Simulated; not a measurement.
# Calculated records

**CsTmS2: runs on the way to band edges**

Symmetry: R-3m, No. 166, trigonal system. The conventional cell has a = 3.966 Å, b = 3.966 Å, c = 23.647 Å, α = 90.00°, β = 90.00°, γ = 120.00°. Nearest to Cs lie 6 S at 3.38 Å. Nearest to Tm lie 6 S at 2.72 Å. S has 3 Tm at 2.72 Å and 3 Cs at 3.38 Å nearest. Farther neighbours and most contacts between anions are not listed.

```yaml
method: DFT LDA+U, scalar-relativistic, plane waves, PAW
program: unnamed code
settings_of_one_run: cutoff 420 eV, 12×12×12 k-mesh, Gaussian occupations, smearing width 0.1 eV, collinear spin, U eff Tm: 6.0 eV, Hubbard terms Tm f U_eff 6 eV, starting moments 0 1.57 0 0 μB
cost: 3 runs, 6.3 min in all on 2 threads of Intel Xeon 6975P-C (Granite Rapids), shared host (the runs of this entry)
notes: In doubt: a part-filled 4f shell, where there is one, can sit in one of many states, so energies may not be the lowest and differences between runs may mislead; derivatives with an open 4f shell can jump between states, which bears on forces and vibrations. The run is spin-polarised, with a total moment of 1.58 μB a cell (absolute 1.60). The program’s warnings: filled band counts differ across k points and given moment on shells.
volume_per_atom: 26.8 Å³
gap_on_the_k_mesh_of_the_ground_state: 0 eV
```

No gap separates filled and empty bands on the k-mesh, so the crystal is a metal or semimetal at this level and has no band edges to analyse. Where the overlap is small, the functional itself may have closed a gap. Spin–orbit coupling is left out, which can shift and split bands of the heavier elements.

[Launcher and loader lines and one remark on files are left out of these logs.]

[Logs are printed without paths, hosts, clocks, repeated set-up lines and the standing remarks that a program may print on its own settings, such as how far it seeks lower states.]

[Hosts, paths, dates, database ids (printed as entryN), source tags and the programs' standing remarks are cut or masked in the printed files.]
